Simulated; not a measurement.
# Cu3N: optical spectrum from first principles

What colour and refractive index does Cu3N have at this level of theory? The cell comes from an older database entry, whose edges can differ from later determinations, mostly by under a per cent.

Main program and level: unnamed code; DFT, PBEsol, plane-wave PAW, default files, scalar-relativistic, independent-particle optical response without local fields.

The database entry behind the starting cell differs from later determinations by our own check (0.1 to 0.3 % short, probably kX units), so it need not match the best structure at ambient conditions.

### 1. The structure

It takes space group Pm-3m (No. 221, cubic). Conventional cell: a = 3.807 Å, b = 3.807 Å, c = 3.807 Å, α = 90.00°, β = 90.00°, γ = 90.00°. Cu has 2 N at 1.90 Å nearest. Nearest to N lie 6 Cu at 1.90 Å. Farther neighbours and most contacts between anions are not listed.

### 2. Ground state and bands

First the ground state: is it a metal or has it a gap?

This step: DFT, PBEsol, plane-wave PAW, default files, scalar-relativistic, ground state.

input.yaml

```yaml
crystal:
  lattice:
    - [3.807, 0.0, 0.0]
    - [0.0, 3.807, 0.0]
    - [0.0, 0.0, 3.807]
  atoms:
    - { symbol: Cu, position: [0.0, 0.0, 0.5] }
    - { symbol: Cu, position: [0.0, 0.5, 0.0] }
    - { symbol: Cu, position: [0.5, 0.0, 0.0] }
    - { symbol: "N", position: [0.0, 0.0, 0.0] }
kpoints:
  mp_grid: { grid: [6, 6, 6] }
  band_path:
    path:
      - [[0.0, 0.0, 0.0], [0.0, 0.5, 0.0], [0.5, 0.5, 0.0], [0.0, 0.0, 0.0], [0.5, 0.5, 0.5], [0.0, 0.5, 0.0]]
      - [[0.5, 0.5, 0.0], [0.5, 0.5, 0.5]]
    npoints: 8
scf:
  occupations: { method: fermi_dirac, width: 0.05 }
  n_extra_bands: 8
hamiltonian:
  xc: pbesol
  pseudopotentials: { kind: paw }
output:
  forces: true
  stress: true
  populations: true
  write_bands: true
```

Launch:

```sh
dft run input.yaml --threads 4 --pin off --max-ram 8192MiB --backend cpu --events-out ev --progress --plain --runs-dir out
```

Numbers of over 12 decimals in the logs are rounded to 6 here.

Output:

```text
scf.n_extra_bands = 8 over 31 filled bands (N_el = 62.0): the run solves 39 bands
Engine: dft, x86_64-unknown-linux-gnu
Pseudopotentials: kind: paw
Pseudopotential: Cu, paw, valence charge 19, recommended cutoff 420 eV (normal), Cu.paw
Pseudopotential: N, paw, valence charge 5, recommended cutoff 420 eV (normal), N.paw
Functional definition: PBEsol
  exchange = pbesol_x
  correlation = pbesol_c
Crystal: 4 atoms, lattice volume = 55.176 Å³
Basis set: ecut = 420 eV, 1045 PW (Γ), exchange–correlation on 54×54×54 points (8 copies of the dense FFT grid, shifted against one another)
Bands: 39, of which v1, the nominal top of the filled ones, is band 31 counted from 1 (30 counted from 0)
Symmetry: 48 space group operations
Space group: Pm-3m (ITA 221), of the structure as read, at distance tolerance 3.8e-5 Å
k-points: 20 of 216
Non-local potential: Cu, projectors of the file, l = 0: 3, l = 1: 2, l = 2: 3, l = 3: 1
Non-local potential: N, projectors of the file, l = 0: 2, l = 1: 2, l = 2: 1
PAW form: soft (Blöchl's): semilocal exchange-correlation on the pseudo side does not see the compensation charge
PAW frozen core: Cu, regenerated for the run's functional, and the local potential with it (the file was generated under x = pbe(κ = 0.804, μ = 0.219515), c = pbe(β = 0.066725))
PAW frozen core: N, regenerated for the run's functional, and the local potential with it (the file was generated under x = pbe(κ = 0.804, μ = 0.219515), c = pbe(β = 0.066725))
PAW one-centre angular grid: Cu, 590 points (default); XC on 64 Gauss nodes
PAW one-centre angular grid: N, 110 points (default); XC on 64 Gauss nodes
Initial density: superposition of atomic densities (neutral atoms: chi_scale 0, normalization atom), corrected by the library's trained network
Initial wavefunctions: pseudopotential atomic-orbital guess
Functional: x = pbesol(κ = 0.804, μ = 0.123457), c = pbesol(β = 0.046)
SCF iter   1: F=—  HF=-20143.657013 eV  |F-HF|=—  |Δ(HF+E_count)|=         —  Δρ=1.41e-2  dr2=7.58e-2  ethr=1.77e-3  ⟨swp⟩=5.9  Hψ=2783  notcnv=0  defer=9
preconditioner: auto → Kerker (q_TF=auto, 2.782 Å⁻¹)  [metal: Δε(μ)=0.010 eV  Ē_g=10.317 eV  σ=0.050 eV  W_gap=0.05  n_scr=18 (ndim 8)  ℏωp=30.8 eV  f_vac=0.120  D(μ)=0.51/eV (n_scr^D=0)]
SCF iter   2: F=—  HF=-20143.646714 eV  |F-HF|=—  |Δ(HF+E_count)|=   1.03e-2  Δρ=8.14e-3  dr2=2.16e-2  ethr=1.22e-4  ⟨swp⟩=2.0  Hψ=1422  notcnv=0  defer=37
preconditioner: auto → Resta (q_TF=auto, 2.782 Å⁻¹)  ε∞=9.7  [insulator: Δε(μ)=0.151 eV  Ē_g=10.422 eV  σ=0.050 eV  W_gap=0.64  n_scr=18 (ndim 8)  ℏωp=30.8 eV  f_vac=0.120  D(μ)=0.22/eV (n_scr^D=0)  ε∞_Penn≈9.7]
SCF iter   3: F=—  HF=-20143.639484 eV  |F-HF|=—  |Δ(HF+E_count)|=   7.23e-3  Δρ=2.43e-3  dr2=2.66e-3  ethr=3.48e-5  ⟨swp⟩=2.5  Hψ=1341  notcnv=0  defer=37
SCF iter   4: F=—  HF=-20143.639064 eV  |F-HF|=—  |Δ(HF+E_count)|=   4.20e-4  Δρ=7.00e-4  dr2=3.38e-4  ethr=4.30e-6  ⟨swp⟩=1.3  Hψ=801  notcnv=0  defer=37
SCF iter   5: F=—  HF=-20143.639024 eV  |F-HF|=—  |Δ(HF+E_count)|=   3.99e-5  Δρ=2.75e-4  dr2=3.61e-5  ethr=5.45e-7  ⟨swp⟩=2.3  Hψ=1049  notcnv=0  defer=37
SCF iter   6: F=—  HF=-20143.639035 eV  |F-HF|=—  |Δ(HF+E_count)|=   1.14e-5  Δρ=5.82e-5  dr2=3.29e-6  ethr=5.82e-8  ⟨swp⟩=2.0  Hψ=1021  notcnv=0  defer=37
SCF iter   7: F=—  HF=-20143.639035 eV  |F-HF|=—  |Δ(HF+E_count)|=   9.34e-8  Δρ=3.84e-5  dr2=8.43e-7  ethr=5.31e-9  ⟨swp⟩=1.1  Hψ=744  notcnv=0  defer=37
SCF iter   8: F=-20143.639035 eV  HF=-20143.639035 eV  |F-HF|=2.58e-8  |Δ(HF+E_count)|=   6.06e-8  Δρ=5.96e-6  dr2=2.25e-8  ethr=1.61e-10  ⟨swp⟩=7.3  Hψ=3453  notcnv=0
SCF 1 converged in 8 iterations: F = -20143.639035 eV  dr2 = 2.25e-8
  greatest PAW one-centre occupation: 1.000 electrons in one spin orbital (limit 2), on the Cu atom at site 2 (counted from 0), in its partial waves of l = 0
NSCF: frozen V_eff on 50 k-points
SCF converged after 8 iterations
Free energy (F): -20143.639035 eV
Harris-Foulkes:  -20143.639035 eV  (|F-HF|=2.58e-8)
Internal energy: -20143.636565 eV  (E = F + TS)
E sigma→0 (E₀):  -20143.637800 eV
Entropy (-TS):   -0.002470 eV (-0.618 meV/atom)
Fermi energy:    11.173121 eV
--- Per-component energies (eV) ---
  E_band       = -1391.121142
  E_kinetic    = 1027.602517
  E_local      = -15421.437364  (includes V_loc(G=0)·N_el)
  E_nonlocal   = 1232.028321
  E_hartree    = 6784.866530
  E_xc         = -322.576220
  E_vxc        = -416.882626  (∫ρ·V_xc dr)
  E_paw        = -5009.706303  (= ΣΔE_a)
  E_vpaw       = -1382.165068  (= ΣTr[D̂ρ^β])
  E_aug_tail   = 0.000906  (compensation charges beyond the density's cutoff)
  E_ewald      = -8435.061658
  E_core_change = 0.646705  (= ΣΔE_core)
  E_smearing   = -0.002470  (= −TS)
  E_closure    = -0.000000  (closes the sum)
  Σ components = -20143.639035   (vs F -20143.639035, Δ=0.00e0)
--- Forces (eV/Å), atoms counted from 1 ---
  atom   1  Cu     0.00000000     0.00000000     0.00000000
  atom   2  Cu     0.00000000     0.00000000    -0.00000000
  atom   3  Cu    -0.00000000    -0.00000000     0.00000000
  atom   4  N     -0.00000000     0.00000000    -0.00000000
  max |Σ_I F_I| component: 8.38e-29 eV/Å
--- Stress (GPa, compression-positive) ---
       -4.012425       0.000000       0.000000
        0.000000      -4.012425       0.000000
        0.000000       0.000000      -4.012425
  P = ⅓ Tr σ = -4.0124 GPa (-40.124 kbar)
--- Band table (eV; the first three rows and the last of 20) ---
  k-point 0: bands = [... 27 lower, 9.2908, 9.2908, 9.2908, 9.3408, 12.1089, 16.3436, 16.3436, 17.6439, ... 4 higher]
  k-point 1: bands = [... 27 lower, 9.2713, 9.2909, 9.3668, 9.3668, 12.3946, 15.3146, 16.5120, 17.7737, ... 4 higher]
  k-point 2: bands = [... 27 lower, 9.0843, 9.2912, 9.5664, 9.5664, 12.6888, 14.5189, 17.0529, 18.0710, ... 4 higher]
  k-point 19: bands = [... 27 lower, 9.2527, 11.1098, 11.1098, 11.1098, 11.8235, 11.8235, 11.8235, 17.1679, ... 4 higher]
--- Löwdin populations: 4 sites ---
  site symbol       q [e]
     0     Cu     18.4965
     1     Cu     18.4965
     2     Cu     18.4965
     3      N      6.1754
  spilling = 0.005404 (of n_electrons = 62.000000)
```

Elapsed: 3.7 s, on 4 threads of Intel Xeon at 2.50GHz (Skylake/Cascade Lake), shared host; peak memory 0.39 GiB.

Read-outs, printed or worked out from the files:

- free energy: -20143.6390 eV
- Fermi energy: 11.17 eV
- electrons: 62
- symmetry operations: 48
- pressure: -4.012 GPa
- volume: 55.18 Å³
- gap on the path: 0.1221 eV
- least direct gap on the path: 0.6510 eV

The gap, 0.12 eV, is so small that the occupations stay smeared, and the carriers that the smearing makes get a Drude term. The cell is left with a pressure of -4.0 GPa, as it stands unrelaxed at this level.

The electronic bands at the labelled points (eV, zero at the Fermi level; v1 is the highest filled band, c1 the lowest empty one):

| point | v4 | v3 | v2 | v1 | c1 | c2 | c3 | c4 |
| --- | --- | --- | --- | --- | --- | --- | --- | --- |
| Γ | -1.88 | -1.88 | -1.88 | -1.83 | 0.94 | 5.17 | 5.17 | 6.47 |
| halfway | -1.99 | -1.88 | -1.71 | -1.71 | 1.43 | 3.63 | 5.56 | 6.74 |
| X | -2.23 | -1.88 | -1.48 | -1.48 | 1.48 | 3.24 | 6.64 | 7.08 |
| halfway | -2.21 | -2.12 | -1.25 | -1.07 | 2.13 | 2.55 | 4.76 | 5.72 |
| M | -2.19 | -1.13 | -1.13 | -0.76 | 0.06 | 3.44 | 4.74 | 4.74 |
| halfway | -2.10 | -2.09 | -1.36 | -1.29 | 2.08 | 3.22 | 4.31 | 6.97 |
| Γ | -1.88 | -1.88 | -1.88 | -1.83 | 0.94 | 5.17 | 5.17 | 6.47 |
| halfway | -2.31 | -1.89 | -0.97 | -0.97 | 2.45 | 3.73 | 3.73 | 4.79 |
| R | -1.92 | -0.06 | -0.06 | -0.06 | 0.65 | 0.65 | 0.65 | 6.00 |
| halfway | -2.02 | -1.99 | -1.30 | -0.47 | 2.35 | 2.73 | 3.26 | 5.75 |
| X | -2.23 | -1.88 | -1.48 | -1.48 | 1.48 | 3.24 | 6.64 | 7.08 |
| jump to M | -2.19 | -1.13 | -1.13 | -0.76 | 0.06 | 3.44 | 4.74 | 4.74 |
| halfway | -2.10 | -0.98 | -0.98 | -0.35 | 0.30 | 2.95 | 2.95 | 5.35 |
| R | -1.92 | -0.06 | -0.06 | -0.06 | 0.65 | 0.65 | 0.65 | 6.00 |

### 3. Spectrum

With the density converged, the vertical transitions are summed over the zone.

This step: DFT, PBEsol, plane-wave PAW, default files, scalar-relativistic, independent-particle optical response without local fields.

input.yaml, the sections that differ from step 2:

```yaml
kpoints:
  mp_grid: { grid: [8, 8, 8] }
scf:
  occupations: { method: fermi_dirac, width: 0.05 }
output:
  optics:
    e_range: [0, 14]
    de: 0.05
    sigma: 0.1
    drude_damping: 0.05
    nscf_kmesh: { grid: [8, 8, 8] }
    bands: { spectra_wanted_up_to: 14 }
# crystal, hamiltonian: as in step 2
```

Output:

```text
[...]
Crystal: 4 atoms, lattice volume = 55.176 Å³
Basis set: ecut = 420 eV, 1045 PW (Γ)
Bands: 38, of which v1, the nominal top of the filled ones, is band 31 counted from 1 (30 counted from 0)
[... 1 set-up line as in the run before ...]
[...]
k-points: 35 of 512
[...]
SCF iter   1: F=—  HF=-20143.665758 eV  |F-HF|=—  |Δ(HF+E_count)|=         —  Δρ=1.44e-2  dr2=7.93e-2  ethr=1.77e-3  ⟨swp⟩=6.1  Hψ=4659  notcnv=0  defer=14
[...]
SCF iter  12: F=-20143.647011 eV  HF=-20143.647011 eV  |F-HF|=0.00e0  |Δ(HF+E_count)|=  1.46e-11  Δρ=1.36e-7  dr2=6.81e-12  ethr=1.00e-12  ⟨swp⟩=6.3  Hψ=4186  notcnv=0
SCF 1 converged in 12 iterations: F = -20143.647011 eV  dr2 = 6.81e-12
[...]
NSCF: frozen V_eff on 35 k-points
output.optics: what the bands over the 55 summed would add to eps1, eps2 and the energy-loss function is held between a lower and an upper bound (8 Lanczos steps). eps1, eps2 and their loss function (loss_summed_bands) are given on every row as the summed bands alone make them. Along an axis, on a row where the two bounds hold the loss function to about 1 % of the greater of itself and 0.5 % of |1/eps|, its cell (loss_completed) is given, with the completed eps1 and eps2 that it is formed of (a cell that is left empty reads nan in the table and null in the record). The two bounds hold it so along every axis on all 280 rows up to 14.000 eV. [rest of the remark cut]
SCF converged after 12 iterations
Free energy (F): -20143.647011 eV
[...]
Internal energy: -20143.645379 eV  (E = F + TS)
E sigma→0 (E₀):  -20143.646195 eV
Entropy (-TS):   -0.001633 eV (-0.408 meV/atom)
Fermi energy:    11.178314 eV
[...]
--- Band table (eV; the first three rows and the last of 35) ---
  k-point 0: bands = [... 27 lower, 9.2852, 9.2852, 9.2852, 9.3366, 12.1039, 16.3419, 16.3419, 17.6431, ... 3 higher]
  k-point 1: bands = [... 27 lower, 9.2853, 9.2972, 9.3278, 9.3278, 12.2788, 15.6262, 16.4358, 17.7180, ... 3 higher]
  k-point 2: bands = [... 27 lower, 9.1843, 9.2854, 9.4531, 9.4531, 12.5955, 14.8006, 16.7301, 17.9134, ... 3 higher]
  k-point 34: bands = [... 27 lower, 9.2478, 11.1048, 11.1048, 11.1048, 11.8234, 11.8234, 11.8234, 17.1682, ... 3 higher]
```

Elapsed: 73 s, on 4 threads; peak memory 1.1 GiB; 4.6 min of CPU time.

This step gave:

```
main peak of the optical conductivity above 1 eV, first axis : 3.325 eV
Drude plasma energy, first axis                              : 0.4485 eV
bands summed                                                 : 55
spectra valid up to                                          : 24.05 eV
program's estimate of the k-sum error in Im epsilon          : 0.07 %
electrons in the f-sum                                       : 16.56
```

Table of Im ε, any direction by photon energy; read off at these points:

| photon energy (eV) | Im ε, any direction |
| --- | --- |
| 0.500 | 0.293 |
| 0.750 | 3.38 |
| 1.000 | 6.38 |
| 1.250 | 14.2 |
| 1.350 | 18.6 |
| 1.500 | 16.8 |
| 1.750 | 12.8 |
| 2.000 | 10.3 |
| 2.250 | 8.66 |
| 2.500 | 7.62 |
| 2.750 | 7.35 |
| 3.000 | 8.32 |
| 3.250 | 10.8 |
| 3.300 | 10.9 |
| 3.500 | 8.16 |
| 3.750 | 7.28 |
| 4.000 | 6.73 |
| 4.250 | 5.81 |
| 4.500 | 5.04 |
| 4.750 | 4.44 |
| 5.000 | 4.86 |
| 5.250 | 4.91 |
| 5.500 | 4.84 |
| 5.750 | 5.66 |
| 6.000 | 4.57 |
| 6.250 | 5.15 |
| 6.500 | 4.82 |
| 6.750 | 4.10 |
| 7.000 | 3.61 |
| 7.250 | 3.86 |
| 7.500 | 3.41 |
| 7.750 | 3.19 |
| 8.000 | 3.05 |
| 8.250 | 2.92 |
| 8.500 | 3.79 |
| 8.750 | 3.53 |
| 9.000 | 3.58 |
| 9.250 | 3.60 |
| 9.500 | 3.48 |
| 9.750 | 2.96 |
| 10.000 | 2.67 |
| 10.250 | 3.00 |
| 10.500 | 2.70 |
| 10.750 | 1.97 |
| 11.000 | 1.59 |
| 11.250 | 1.53 |
| 11.500 | 1.49 |
| 11.750 | 1.62 |
| 12.000 | 1.64 |
| 12.250 | 1.75 |
| 12.500 | 1.94 |
| 12.750 | 1.92 |
| 13.000 | 1.50 |
| 13.250 | 1.45 |
| 13.500 | 1.30 |
| 13.750 | 1.18 |
| 14.000 | 1.14 |

The Re ε, any direction by photon energy:

photon energy (eV), Re ε, any direction and a bar from the least value:
```
      0.5       15.8 ##########################
      1.0       18.6 ##############################
      1.5        9.1 ###############
      2.0        4.7 ########
      2.5        4.8 #########
      3.0        6.5 ###########
      3.5        0.6 ##
      4.0        0.7 ##
      4.5        1.0 ###
      5.0        2.2 #####
      5.5        2.1 ####
      6.0        1.3 ###
      6.5        0.3 ##
      7.0        0.5 ##
      7.5        0.4 ##
      8.0        0.7 ##
      8.5        1.2 ###
      9.0        0.6 ##
      9.5       -0.2 #
     10.0       -0.2 #
     10.5       -0.8 
     11.0       -0.4 #
     11.5        0.1 #
     12.0        0.3 ##
     12.5        0.2 ##
     13.0       -0.2 #
     13.5       -0.1 #
     14.0        0.1 #
```

Values under 1 per cm are given as 1. The absorption coefficient, any direction by photon energy:

photon energy (eV), log10 absorption coefficient, any direction (1/cm) and a bar from the least value:
```
    0.500        3.3 
    1.000        4.9 #################
    1.500        5.5 ########################
    2.000        5.6 ########################
    2.500        5.6 ########################
    3.000        5.6 #########################
    3.500        5.8 ###########################
    4.000        5.8 ###########################
    4.500        5.8 ##########################
    5.000        5.8 ##########################
    5.500        5.8 ###########################
    6.000        5.9 ###########################
    6.500        6.0 ############################
    7.000        5.9 ############################
    7.500        6.0 ############################
    8.000        6.0 ############################
    8.500        6.0 ############################
    9.000        6.1 #############################
    9.500        6.1 ##############################
   10.000        6.1 #############################
   10.500        6.2 ##############################
   11.000        6.1 #############################
   11.500        6.0 ############################
   12.000        6.0 ############################
   12.500        6.1 #############################
   13.000        6.1 #############################
   13.500        6.1 #############################
   14.000        6.0 ############################
```

Refractive index n and extinction k against photon energy:

| photon energy (eV) | n | k |
| --- | --- | --- |
| 0.5 | 3.97 | 0.0369 |
| 1.0 | 4.38 | 0.729 |
| 1.5 | 3.76 | 2.23 |
| 2.0 | 2.83 | 1.82 |
| 2.5 | 2.63 | 1.45 |
| 3.0 | 2.91 | 1.43 |
| 3.5 | 2.10 | 1.94 |
| 4.0 | 1.93 | 1.74 |
| 4.5 | 1.75 | 1.44 |
| 5.0 | 1.95 | 1.25 |
| 5.5 | 1.93 | 1.26 |
| 6.0 | 1.73 | 1.32 |
| 6.5 | 1.61 | 1.50 |
| 7.0 | 1.44 | 1.26 |
| 7.5 | 1.39 | 1.23 |
| 8.0 | 1.37 | 1.11 |
| 8.5 | 1.61 | 1.18 |
| 9.0 | 1.45 | 1.23 |
| 9.5 | 1.28 | 1.36 |
| 10.0 | 1.11 | 1.20 |
| 10.5 | 1.01 | 1.34 |
| 11.0 | 0.777 | 1.02 |
| 11.5 | 0.885 | 0.844 |
| 12.0 | 0.983 | 0.834 |
| 12.5 | 1.05 | 0.928 |
| 13.0 | 0.816 | 0.922 |
| 13.5 | 0.777 | 0.837 |
| 14.0 | 0.798 | 0.717 |

The loss function −Im 1/ε at q → 0, any direction by energy loss; read off at these points:

| energy loss (eV) | loss function −Im 1/ε at q → 0, any direction |
| --- | --- |
| 0.50 | 0.00118 |
| 1.00 | 0.0165 |
| 1.50 | 0.0460 |
| 2.00 | 0.0806 |
| 2.50 | 0.0940 |
| 3.00 | 0.0750 |
| 3.50 | 0.122 |
| 4.00 | 0.147 |
| 4.50 | 0.191 |
| 5.00 | 0.170 |
| 5.50 | 0.173 |
| 6.00 | 0.204 |
| 6.50 | 0.207 |
| 7.00 | 0.272 |
| 7.50 | 0.289 |
| 8.00 | 0.313 |
| 8.10 | 0.315 |
| 8.50 | 0.240 |
| 9.00 | 0.272 |
| 9.50 | 0.286 |
| 10.00 | 0.373 |
| 10.50 | 0.342 |
| 11.00 | 0.585 |
| 11.50 | 0.668 |
| 12.00 | 0.593 |
| 12.50 | 0.508 |
| 13.00 | 0.655 |
| 13.50 | 0.764 |
| 14.00 | 0.864 |

At chosen wavelengths:

| wavelength (nm) | n | k | R (%) | 1/α |
| --- | --- | --- | --- | --- |
| 1550 | 4.46 | 0.522 | 40.7 | 236 nm |
| 1064 | 4.73 | 0.965 | 44.0 | 88 nm |
| 800 | 3.59 | 2.203 | 44.6 | 29 nm |
| 633 | 2.87 | 1.856 | 37.7 | 27 nm |
| 532 | 2.64 | 1.566 | 32.7 | 27 nm |
| 450 | 2.66 | 1.378 | 30.5 | 26 nm |
| 365 | 2.39 | 2.118 | 40.2 | 14 nm |

In reflection the computed colour is grey: x = 0.329, y = 0.338, luminous reflectivity 34 %.

### 4. Summary of results

* gap on the path: 0.122 eV
* least direct gap on the path: 0.651 eV
* main peak of the optical conductivity above 1 eV, first axis: 3.33 eV
* Drude plasma energy, first axis: 0.448 eV

What this shows: At this level (PBEsol, independent particles) Cu3N is a semimetal or has a tiny gap, with few carriers whose number hangs on mesh and smearing, and a Drude plasma energy of 0.4 eV; it reflects 34 % at 550 nm. Along x the bare Drude plasma energy is 0.4 eV; Re ε first rises through zero at 0.10 eV, far lower, because interband transitions screen the carriers. Im ε is 8.9 there, so the loss peak at that energy is weak. In reflection the computed colour is grey: x = 0.329, y = 0.338, luminous reflectivity 34 %. In the base run ε includes the program's bounded estimate of what the bands above those summed add. The carriers' damping of 0.05 eV is typed, not computed; at 0.8 eV the carriers give 0 % of Im ε along the first axis; the rest comes from the sum over bands, which at low energy also holds close bands and the noise of the mesh. The gap is so small that the smearing puts carriers across it; at a true gap they would be absent, and excitons are missing too. The Fermi-Dirac width of 0.05 eV acts as an electron temperature of 580 K in the carriers' term.

[Logs are printed without paths, hosts, clocks, repeated set-up lines and the standing remarks that a program may print on its own settings, such as how far it seeks lower states.]

[Hosts, paths, dates, database ids (printed as entryN), source tags and the programs' standing remarks are cut or masked in the printed files.]
